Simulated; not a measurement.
## Ta_Al in Al2HgS4 (I-4), charge +1

One charge state (+1) of a substitutional impurity in Al2HgS4 (I-4), run in a cell of 56 host atoms with 1 Al taken out and 1 Ta put in.

Main program and level: unnamed code; plane-wave PAW DFT, PBEsol; relaxation and single points of a defect supercell at fixed charge in a uniform background.

## (1) The starting structure

The cell holds 56 atoms: 15 Al, 8 Hg, 32 S and 1 Ta. Its edges and angles: a = 12.839 Å, b = 12.839 Å, c = 12.839 Å, α = 129.2°, β = 129.2°, γ = 74.7°. It derives from Al2HgS4 (space group I-4). Nearest the centre at fractional (0.625, 0.375, 0.750): Ta36 at 0.00 Å, S54 at 2.26 Å, S39 at 2.26 Å, S14 at 2.26 Å, S41 at 2.26 Å, Al44 at 3.75 Å, Hg45 at 3.75 Å, Al9 at 3.75 Å. The cell carries charge +1.

Coordinates:

```xyz
56
Lattice="-5.5083 5.5083 10.2057 5.5083 -5.5083 10.2057 5.5083 5.5083 -10.2057" Properties=species:S:1:pos:R:3 pbc="T T T"
Al    2.7542    0.0000    2.5514
Al    0.0000    0.0000    5.1028
Hg    0.0000    0.0000    0.0000
S     1.2609   -1.2552    3.7011
S     1.4932    4.0094   -1.4017
S     1.4989    1.4932    1.4017
S     1.2552    1.2609    6.5045
Al    5.5083    2.7542   -2.5514
Al    2.7542    2.7542    0.0000
Hg    2.7542    2.7542   -5.1028
S     4.0151    1.4989   -1.4017
S     4.2474    6.7635   -6.5045
S     4.2531    4.2474   -3.7011
S     4.0094    4.0151    1.4017
Al    5.5083   -2.7542    7.6542
Al    2.7542   -2.7542   10.2057
Hg    2.7542   -2.7542    5.1028
S     4.0151   -4.0094    8.8039
S     4.2474    1.2552    3.7011
S     4.2531   -1.2609    6.5045
S     4.0094   -1.4932   11.6074
Al    8.2625    0.0000    2.5514
Al    5.5083    0.0000    5.1028
Hg    5.5083    0.0000    0.0000
S     6.7692   -1.2552    3.7011
S     7.0015    4.0094   -1.4017
S     7.0072    1.4932    1.4017
S     6.7635    1.2609    6.5045
Al    0.0000    2.7542    7.6542
Al   -2.7542    2.7542   10.2057
Hg   -2.7542    2.7542    5.1028
S    -1.4932    1.4989    8.8039
S    -1.2609    6.7635    3.7011
S    -1.2552    4.2474    6.5045
S    -1.4989    4.0151   11.6074
Ta    2.7542    5.5083    2.5514
Al    0.0000    5.5083    5.1028
Hg    0.0000    5.5083    0.0000
S     1.2609    4.2531    3.7011
S     1.4932    9.5177   -1.4017
S     1.4989    7.0015    1.4017
S     1.2552    6.7692    6.5045
Al    2.7542    0.0000   12.7571
Al    0.0000    0.0000   15.3085
Hg    0.0000    0.0000   10.2057
S     1.2609   -1.2552   13.9068
S     1.4932    4.0094    8.8039
S     1.4989    1.4932   11.6074
S     1.2552    1.2609   16.7102
Al    5.5083    2.7542    7.6542
Al    2.7542    2.7542   10.2057
Hg    2.7542    2.7542    5.1028
S     4.0151    1.4989    8.8039
S     4.2474    6.7635    3.7011
S     4.2531    4.2474    6.5045
S     4.0094    4.0151   11.6074
```

Screening for the image-charge correction: ε∞ = (6.12, 6.12, 5.71), ε0 = (10.48, 10.48, 9.47), computed on the host (DFPT, PBEsol).

The cell's shortest repeat is 11.0 Å.

The total moment is held at 1 μB.

## (2) Relaxing the atoms, PBEsol

The atoms start from small random displacements, which break the site symmetry. Forces are taken at one point at (¼, ¼, ¼). The cell holds 1 electron fewer than the neutral one, with a uniform background that keeps it neutral on the whole. The electron count is odd, so at least one spin is unpaired; this run locks the moment at 1 μB.

qp1_M1.relax/input.yaml

```yaml
crystal:
  lattice:
    - [-2.75415189, 2.75415189, 5.10282578]
    - [2.75415189, -2.75415189, 5.10282578]
    - [2.75415189, 2.75415189, -5.10282578]
  atoms:
    - { symbol: Al, position: [0.25, 0.75, 0.5] }
    - { symbol: Al, position: [0.5, 0.5, 0.0] }
    - { symbol: Hg, position: [0.0, 0.0, 0.0] }
    - { symbol: S, position: [0.13477845, 0.59156486, 0.00103587] }
    - { symbol: S, position: [0.59052899, 0.13374258, 0.99896413] }
    - { symbol: S, position: [0.40843514, 0.40947101, 0.54321359] }
    - { symbol: S, position: [0.86625742, 0.86522155, 0.45678641] }
  supercell: [2, 2, 2]
  defects: [{ substitution: { at: 35, symbol: Ta } }]
total_charge: 1
basis:
  ecutwfc: 420
  xc_grid: 2
hamiltonian:
  xc: pbesol
kpoints:
  mp_grid: { grid: [1, 1, 1], shift: [0.25, 0.25, 0.25] }
magnetization:
  spin_polarized: true
  initial_magnetization: 1
  spin_locking: { lock_magnetization: hard }
scf:
  occupations: { method: fixed }
  max_iter: 100
output:
  forces: true
  charged_corrections: { epsilon: [6.12, 6.12, 5.71], static_epsilon: [10.48, 10.48, 9.47] }
relax:
  f_tol: 0.02
  max_steps: 80
  random_displacement: { seed: 4658 }
checkpoint:
  write: "../qp1_M1.relax.run"
  compress: false
  write_wavefunctions: true
  write_every: 100000
```

On the command line:

```
> dft run input.yaml --threads 4 --pin off --max-ram 6594MiB --backend cpu --events-out ev --progress --plain --runs-dir out
```

Numbers of over 12 decimals in the logs are rounded to 6 here.

Log:

```text
[... repeated set-up lines and file paths are left out, and long positions are rounded to six places ...]
Engine: dft, aarch64-unknown-linux-gnu
Pseudopotentials: kind: paw
Pseudopotential: Al, paw, valence charge 3, recommended cutoff 420 eV (normal), Al.paw
Pseudopotential: Hg, paw, valence charge 20, recommended cutoff 420 eV (normal), Hg.paw
Pseudopotential: S, paw, valence charge 6, recommended cutoff 420 eV (normal), S.paw
Pseudopotential: Ta, paw, valence charge 13, recommended cutoff 420 eV (normal), Ta.paw
Functional definition: PBEsol
  exchange = pbesol_x
  correlation = pbesol_c
Crystal: 56 atoms, lattice volume = 1238.615 Å³
Basis set: ecut = 420 eV, 24211 PW (Γ), exchange–correlation on 180×180×180 points (8 copies of the dense FFT grid, shifted against one another)
Bands: 261, of which v1, the nominal top of the filled ones, is band 205 counted from 1 (204 counted from 0)
Symmetry: 1 space group operations
k-points: 1
Non-local potential: Al, projectors of the file, l = 0: 2, l = 1: 2, l = 2: 1
Non-local potential: Hg, projectors of the file, l = 0: 3, l = 1: 2, l = 2: 2, l = 3: 1
Non-local potential: S, projectors of the file, l = 0: 2, l = 1: 2, l = 2: 2
Non-local potential: Ta, projectors of the file, l = 0: 3, l = 1: 2, l = 2: 2, l = 3: 1
PAW form: soft (Blöchl's): semilocal exchange-correlation on the pseudo side does not see the compensation charge
PAW frozen core: Al, regenerated for the run's functional, and the local potential with it (the file was generated under x = pbe(κ = 0.804, μ = 0.219515), c = pbe(β = 0.066725))
PAW frozen core: Hg, regenerated for the run's functional, and the local potential with it (the file was generated under x = pbe(κ = 0.804, μ = 0.219515), c = pbe(β = 0.066725))
PAW frozen core: S, regenerated for the run's functional, and the local potential with it (the file was generated under x = pbe(κ = 0.804, μ = 0.219515), c = pbe(β = 0.066725))
PAW frozen core: Ta, regenerated for the run's functional, and the local potential with it (the file was generated under x = pbe(κ = 0.804, μ = 0.219515), c = pbe(β = 0.066725))
PAW one-centre angular grid: Al, 110 points (default); XC on 64 Gauss nodes
PAW one-centre angular grid: Hg, 590 points (default); XC on 64 Gauss nodes
PAW one-centre angular grid: S, 110 points (default); XC on 64 Gauss nodes
PAW one-centre angular grid: Ta, 590 points (default); XC on 64 Gauss nodes
Initial density: superposition of atomic densities (chi_scale 0.1, normalization cell, long waves kept (reshape's long-wave potential 0.13 eV rms))
Starting moments: Σ|m| = 1 μB on 56 of 56 sites
Initial wavefunctions: pseudopotential atomic-orbital guess
Functional: x = pbesol(κ = 0.804, μ = 0.123457), c = pbesol(β = 0.046)
SCF iter   1: F=—  HF=-155408.228192 eV  |F-HF|=—  |Δ(HF+E_count)|=         —  Δρ=2.84e-2 (↑2.84e-2 ↓2.74e-2)  dr2=8.61e1  dr2_m=7.28e-2  M=1.000 μB ∫|m|=1.009 μB  β_m=0.30  ethr=3.10e-3  ⟨swp⟩=5.0  Hψ=1600  notcnv=0  defer=104
preconditioner: auto → Resta (q_TF=auto, 2.268 Å⁻¹)  ε∞=5.3  [insulator: Δε(μ)=0.279 eV  Ē_g=9.333 eV  n_scr=250 (ndim 8)  ℏωp=19.4 eV  f_vac=0.000  ε∞_Penn≈5.3]
spin=Collinear: Resta preconditioning applied to the charge; magnetization (m = ρ↑ − ρ↓) channel mixes plain (no charge-response kernel on spin).
SCF iter   2: F=—  HF=-155393.496704 eV  |F-HF|=—  |Δ(HF+E_count)|=    1.47e1  Δρ=1.67e-2 (↑1.67e-2 ↓1.63e-2)  dr2=2.56e1  dr2_m=6.40e-2  M=1.000 μB ∫|m|=1.018 μB  β_m=0.46  ethr=3.10e-3  ⟨swp⟩=3.0  Hψ=817  notcnv=0  defer=104
SCF iter   3: F=—  HF=-155386.208937 eV  |F-HF|=—  |Δ(HF+E_count)|=    7.29e0  Δρ=6.37e-3 (↑6.37e-3 ↓6.00e-3)  dr2=2.81e0  dr2_m=9.53e-3  M=1.000 μB ∫|m|=1.082 μB  β_m=0.52  ethr=3.10e-3  ⟨swp⟩=3.5  Hψ=789  notcnv=0  defer=107
SCF iter   4: F=—  HF=-155385.570218 eV  |F-HF|=—  |Δ(HF+E_count)|=   6.39e-1  Δρ=2.28e-3 (↑2.24e-3 ↓2.28e-3)  dr2=2.42e-1  dr2_m=5.96e-4  M=1.000 μB ∫|m|=1.102 μB  β_m=0.63  ethr=6.88e-4  ⟨swp⟩=3.0  Hψ=705  notcnv=0  defer=108
SCF iter   5: F=—  HF=-155385.565623 eV  |F-HF|=—  |Δ(HF+E_count)|=   4.60e-3  Δρ=6.79e-4 (↑6.79e-4 ↓6.70e-4)  dr2=2.94e-2  dr2_m=8.02e-5  M=1.000 μB ∫|m|=1.120 μB  β_m=0.71  ethr=5.91e-5  ⟨swp⟩=3.0  Hψ=615  notcnv=0  defer=109
SCF iter   6: F=—  HF=-155385.570664 eV  |F-HF|=—  |Δ(HF+E_count)|=   5.04e-3  Δρ=2.01e-4 (↑1.92e-4 ↓2.01e-4)  dr2=2.63e-3  dr2_m=6.79e-6  M=1.000 μB ∫|m|=1.126 μB  β_m=0.86  ethr=7.18e-6  ⟨swp⟩=3.0  Hψ=698  notcnv=0  defer=109
SCF iter   7: F=—  HF=-155385.573627 eV  |F-HF|=—  |Δ(HF+E_count)|=   2.96e-3  Δρ=6.42e-5 (↑6.42e-5 ↓6.26e-5)  dr2=2.63e-4  dr2_m=3.68e-7  M=1.000 μB ∫|m|=1.129 μB  β_m=0.91  ethr=6.44e-7  ⟨swp⟩=2.0  Hψ=791  notcnv=0  defer=109
SCF iter   8: F=—  HF=-155385.573763 eV  |F-HF|=—  |Δ(HF+E_count)|=   1.37e-4  Δρ=2.34e-5 (↑1.98e-5 ↓2.34e-5)  dr2=3.25e-5  dr2_m=2.33e-7  M=1.000 μB ∫|m|=1.129 μB  β_m=0.91  ethr=6.44e-8  ⟨swp⟩=2.0  Hψ=791  notcnv=0  defer=109
SCF iter   9: F=—  HF=-155385.573766 eV  |F-HF|=—  |Δ(HF+E_count)|=   2.33e-6  Δρ=7.30e-6 (↑6.05e-6 ↓7.30e-6)  dr2=2.61e-6  dr2_m=8.19e-8  M=1.000 μB ∫|m|=1.129 μB  β_m=0.94  ethr=2.44e-9  ⟨swp⟩=4.0  Hψ=1350  notcnv=0
SCF iter  10: F=-155385.573767 eV  HF=-155385.573767 eV  |F-HF|=5.29e-8  |Δ(HF+E_count)|=   8.91e-7  Δρ=1.52e-6 (↑1.50e-6 ↓1.52e-6)  dr2=1.33e-7  dr2_m=5.55e-9  M=1.000 μB ∫|m|=1.129 μB  ethr=6.39e-10  ⟨swp⟩=3.0  Hψ=1231  notcnv=0
SCF 1 converged in 10 iterations: F = -155385.573767 eV  dr2 = 1.33e-7
  greatest PAW one-centre occupation: 1.000 electrons in one spin orbital (limit 2), on the Hg atom at site 16 (counted from 0), in its partial waves of l = 0
relax step   1: F+E_penalty+E_count = -155385.57376663 eV  Δ(F+E_penalty+E_count) = +0.000e0 eV  max|allowed force component| = 1.743e0 eV/Å  Δτ_max = 0.0000 Å  (10 SCF iters, dr2 threshold 1.00e-5 eV, accepted)
[... the SCF cycles and remarks between the steps are left out from here to the last step ...]
relax step   2: F+E_penalty+E_count = -155386.75223295 eV  Δ(F+E_penalty+E_count) = -1.178e0 eV  max|allowed force component| = 4.982e-1 eV/Å  Δτ_max = 0.1447 Å  (6 SCF iters, dr2 threshold 1.00e-4 eV, accepted)
relax step   3: F+E_penalty+E_count = -155386.89224584 eV  Δ(F+E_penalty+E_count) = -1.400e-1 eV  max|allowed force component| = 1.637e-1 eV/Å  Δτ_max = 0.0979 Å  (6 SCF iters, dr2 threshold 1.55e-5 eV, accepted)
relax step   4: F+E_penalty+E_count = -155386.92887186 eV  Δ(F+E_penalty+E_count) = -3.663e-2 eV  max|allowed force component| = 3.622e-2 eV/Å  Δτ_max = 0.0526 Å  (7 SCF iters, dr2 threshold 2.19e-6 eV, accepted)
SCF iter   1: F=—  HF=-155386.931007 eV  |F-HF|=—  |Δ(HF+E_count)|=         —  Δρ=3.89e-4 (↑3.89e-4 ↓3.88e-4)  dr2=7.47e-3  dr2_m=6.99e-6  M=1.000 μB ∫|m|=1.143 μB  β_m=0.30  ethr=2.10e-5  ⟨swp⟩=5.0  Hψ=1031  notcnv=0  defer=109
SCF iter   2: F=—  HF=-155386.929892 eV  |F-HF|=—  |Δ(HF+E_count)|=   1.11e-3  Δρ=2.74e-4 (↑2.73e-4 ↓2.74e-4)  dr2=3.32e-3  dr2_m=3.88e-6  M=1.000 μB ∫|m|=1.143 μB  β_m=0.60  ethr=1.83e-6  ⟨swp⟩=1.0  Hψ=548  notcnv=0  defer=108
SCF iter   3: F=—  HF=-155386.929111 eV  |F-HF|=—  |Δ(HF+E_count)|=   7.82e-4  Δρ=4.53e-5 (↑4.53e-5 ↓4.50e-5)  dr2=9.57e-5  dr2_m=2.36e-7  M=1.000 μB ∫|m|=1.143 μB  β_m=0.69  ethr=8.13e-7  ⟨swp⟩=2.0  Hψ=691  notcnv=0  defer=107
SCF iter   4: F=—  HF=-155386.930230 eV  |F-HF|=—  |Δ(HF+E_count)|=   1.12e-3  Δρ=1.68e-5 (↑1.68e-5 ↓1.57e-5)  dr2=2.85e-5  dr2_m=3.80e-8  M=1.000 μB ∫|m|=1.143 μB  β_m=0.68  ethr=2.34e-8  ⟨swp⟩=2.0  Hψ=787  notcnv=0  defer=104
SCF iter   5: F=—  HF=-155386.930228 eV  |F-HF|=—  |Δ(HF+E_count)|=   2.54e-6  Δρ=5.51e-6 (↑5.51e-6 ↓5.25e-6)  dr2=2.54e-6  dr2_m=4.06e-9  M=1.000 μB ∫|m|=1.143 μB  β_m=0.71  ethr=6.98e-9  ⟨swp⟩=2.0  Hψ=757  notcnv=0  defer=104
SCF iter   6: F=—  HF=-155386.930228 eV  |F-HF|=—  |Δ(HF+E_count)|=   1.72e-7  Δρ=2.21e-6 (↑2.19e-6 ↓2.21e-6)  dr2=3.08e-7  dr2_m=1.82e-10  M=1.000 μB ∫|m|=1.143 μB  β_m=0.86  ethr=6.21e-10  ⟨swp⟩=2.0  Hψ=600  notcnv=0  defer=104
SCF iter   7: F=-155386.930228 eV  HF=-155386.930228 eV  |F-HF|=6.32e-9  |Δ(HF+E_count)|=   1.48e-7  Δρ=5.35e-7 (↑5.35e-7 ↓5.32e-7)  dr2=2.05e-8  dr2_m=9.54e-12  M=1.000 μB ∫|m|=1.143 μB  ethr=2.44e-11  ⟨swp⟩=3.5  Hψ=1279  notcnv=0
SCF 5 converged in 7 iterations: F = -155386.930228 eV  dr2 = 2.05e-8
relax step   5: F+E_penalty+E_count = -155386.93022813 eV  Δ(F+E_penalty+E_count) = -1.356e-3 eV  max|allowed force component| = 1.938e-2 eV/Å  Δτ_max = 0.0212 Å  (7 SCF iters, accepted)
NSCF: frozen V_eff on 1 k-points
the band table was solved once a step of the walk had ended and its energy, with any forces and stress, was formed, with the checks that follow a solve (2414 applications of the Hamiltonian). They found nothing against the state; [...]
SCF converged after 7 iterations
Stability checked in part: among states of this total moment the steps that led to this state did not find it unstable. No probe was made; neither looks for a lower state of another moment (fixed_total_moment; see scf.lower_state_search)
Magnetization: 1.0000 μB (205.0000 up, 204.0000 down)
Absolute magnetization: 1.1449 μB (∫|ρ↑−ρ↓|, with the PAW one-centre terms)
Spin contamination: 0.0035 ħ² per cell (⟨S²⟩ above its minimum at these occupations)
Per-site moments (μB) at R_I (Å): [(-8.493144581419702e-5, 0.933913), (0.000246886, 0.933089), (0.000597142, 1.042651), [... 53 left out ...]
Free energy (F): -155386.930228 eV
Harris-Foulkes:  -155386.930228 eV  (|F-HF|=6.32e-9)
Internal energy: -155386.930228 eV  (E = F + TS)
E sigma→0 (E₀):  -155386.930228 eV
Fermi energy:    6.997970 (↑ 6.997970, ↓ 5.051319) eV
--- Per-component energies (eV) ---
  E_band       = -4641.814284
  E_kinetic    = 8952.628489
  E_local      = -37819.905328  (includes V_loc(G=0)·N_el)
  E_nonlocal   = 1699.032713
  E_hartree    = 15952.908391
  E_xc         = -5622.970763
  E_vxc        = -5514.423373  (∫ρ·V_xc dr)
  E_paw        = -112188.773867  (= ΣΔE_a)
  E_vpaw       = -3864.968627  (= ΣTr[D̂ρ^β])
  E_aug_tail   = 0.007429  (compensation charges beyond the density's cutoff)
  E_ewald      = -26364.969612
  E_core_change = 5.112320  (= ΣΔE_core)
  E_smearing   = -0.000000  (= −TS)
  E_closure    = 0.000000  (closes the sum)
  E_deformation_potential = 12.263446  (in the stress; not in F)
  Σ components = -155386.930228   (vs F -155386.930228, Δ=0.00e0)
--- Forces (eV/Å), atoms counted from 1 ---
  atom   1  Al    -0.00056773     0.00115762    -0.00036669
  atom   2  Al     0.00104210     0.00305107     0.00204421
  [... 6 atoms left out ...]
  atom   9  Al    -0.00605214     0.00386179    -0.00216869
  [... 4 atoms left out ...]
  atom  14  S      0.00830028    -0.00129431     0.00271207
  [... 15 atoms left out ...]
  atom  30  Al     0.00539948    -0.00345107    -0.00062044
  [... 5 atoms left out ...]
  atom  36  Ta     0.00050792     0.00169612     0.00002842
  [... 1 atom left out ...]
  atom  38  Hg    -0.01937894     0.00426858     0.00573576
  atom  39  S     -0.00219564    -0.00862566    -0.00346367
  [... 1 atom left out ...]
  atom  41  S     -0.00678090     0.00130864     0.00592564
  [... 2 atoms left out ...]
  atom  44  Al    -0.00321639    -0.00344766    -0.00104526
  atom  45  Hg     0.01801992    -0.00395871     0.00612867
  [... 8 atoms left out ...]
  atom  54  S      0.00188569     0.00563606    -0.00183583
  [... 2 atoms left out ...]
  max |Σ_I F_I| component: 7.34e-6 eV/Å
--- Charged-cell corrections in eV (Makov–Payne, q = +1.000 e, ε = [10.480, 10.480, 9.470]) ---
  F (periodic)     = -155386.930228  (uncorrected; the corrections below are reported, never added to it)
  E_corr1          = +0.189999  (monopole, q²α_M/2ε̄L, of the cell on which ε is isotropic)
  F Makov-Payne    = -155386.740229  (F + E_corr1; no measured alignment; for a localised charge, not one spread in a band: unchecked)
  no potential alignment in this run, which stands beside a crystal: run the host's input off dft write-host-input, and read the two finished runs by dft place-levels (neither reads a slab, a wire or a sheet, whose cell leaves a vacuum)
--- Band table (eV) ---
  k-point 0 ↑: bands = ["-108.4193", "-108.4192", "-108.4191", "-108.4191", [... 253 left out ...] "11.7737", "11.7793", "11.7868", "11.8316"]
  k-point 0 ↓: bands = ["-108.4178", "-108.4178", "-108.4176", "-108.4176", [... 253 left out ...] "11.7800", "11.7867", "11.7941", "11.8462"]
--- Relaxed structure (5 steps of the walk, 5 accepted, 0 SCFs on fresh bases) ---
  F+E_penalty+E_count = -155386.93022813 eV   max|allowed force component| = 1.938e-2 eV/Å
  atoms:
    - { symbol: Al, position: [0.125225, 0.375294, 0.250064] }
    - { symbol: Al, position: [0.249242, 0.248040, -0.002002] }
    [... 6 atoms left out ...]
    - { symbol: Al, position: [0.241696, 0.245625, 0.491488] }
    [... 4 atoms left out ...]
    - { symbol: S, position: [0.430452, 0.428048, 0.731552] }
    [... 15 atoms left out ...]
    - { symbol: Al, position: [0.754135, 0.250203, 0.008677] }
    [... 5 atoms left out ...]
    - { symbol: Ta, position: [0.625224, 0.375104, 0.750111] }
    [... 1 atom left out ...]
    - { symbol: Hg, position: [0.487346, -0.014278, 0.484357] }
    - { symbol: S, position: [0.572486, 0.303757, 0.502573] }
    [... 1 atom left out ...]
    - { symbol: S, position: [0.696548, 0.198837, 0.768613] }
    [... 2 atoms left out ...]
    - { symbol: Al, position: [0.749995, 0.758622, 0.003902] }
    - { symbol: Hg, position: [0.501597, 0.503207, 0.015904] }
    [... 8 atoms left out ...]
    - { symbol: S, position: [0.801389, 0.569935, 0.997794] }
    [... 2 atoms left out ...]
```

It took 2.6 min on 4 threads of Arm Neoverse V1, shared host; peak memory 3.7 GiB.

Step by step:

```csv
step,energy less that of the first step (eV),largest force component (eV/Å)
1,0.0000,1.7428
2,-1.1785,0.4982
3,-1.3185,0.1637
4,-1.3551,0.0362
5,-1.3565,0.0194
```

The atoms that moved most (Å, from the sites as typed, ahead of the random displacement, the mean shift of all atoms taken out):

```csv
atom,dx,dy,dz,length
Hg38,-0.095,-0.078,-0.118,0.170
Hg45,0.096,0.078,-0.116,0.170
Hg17,-0.077,0.095,0.117,0.169
Hg52,0.077,-0.096,0.115,0.169
S41,-0.007,-0.027,-0.110,0.114
S39,0.027,-0.005,0.110,0.113
S14,0.007,0.027,-0.109,0.112
S54,-0.027,0.007,0.108,0.112
```

The largest force component ends at 0.0194 eV/Å, within the tolerance of 0.02 eV/Å. The energy fell by 1.36 eV, counted from the randomly displaced start.

Neighbours of Ta36 at the end:

```csv
atom,distance (Å)
S39,2.308
S14,2.308
S54,2.308
S41,2.308
Al30,3.836
Al9,3.836
Al44,3.836
Al37,3.837
```

[end of part 1 of 2]

[Logs are printed without paths, hosts, clocks, repeated set-up lines and the standing remarks that a program may print on its own settings, such as how far it seeks lower states.]

[Hosts, paths, dates, database ids (printed as entryN), source tags and the programs' standing remarks are cut or masked in the printed files.]

[A defect's name tells the site on which it was built; relaxed atoms can leave that site.]

[For some hosts the program warned that the k-mesh of the response run may be too coarse for force constants and the static dielectric constant; such warnings are not shown here.]
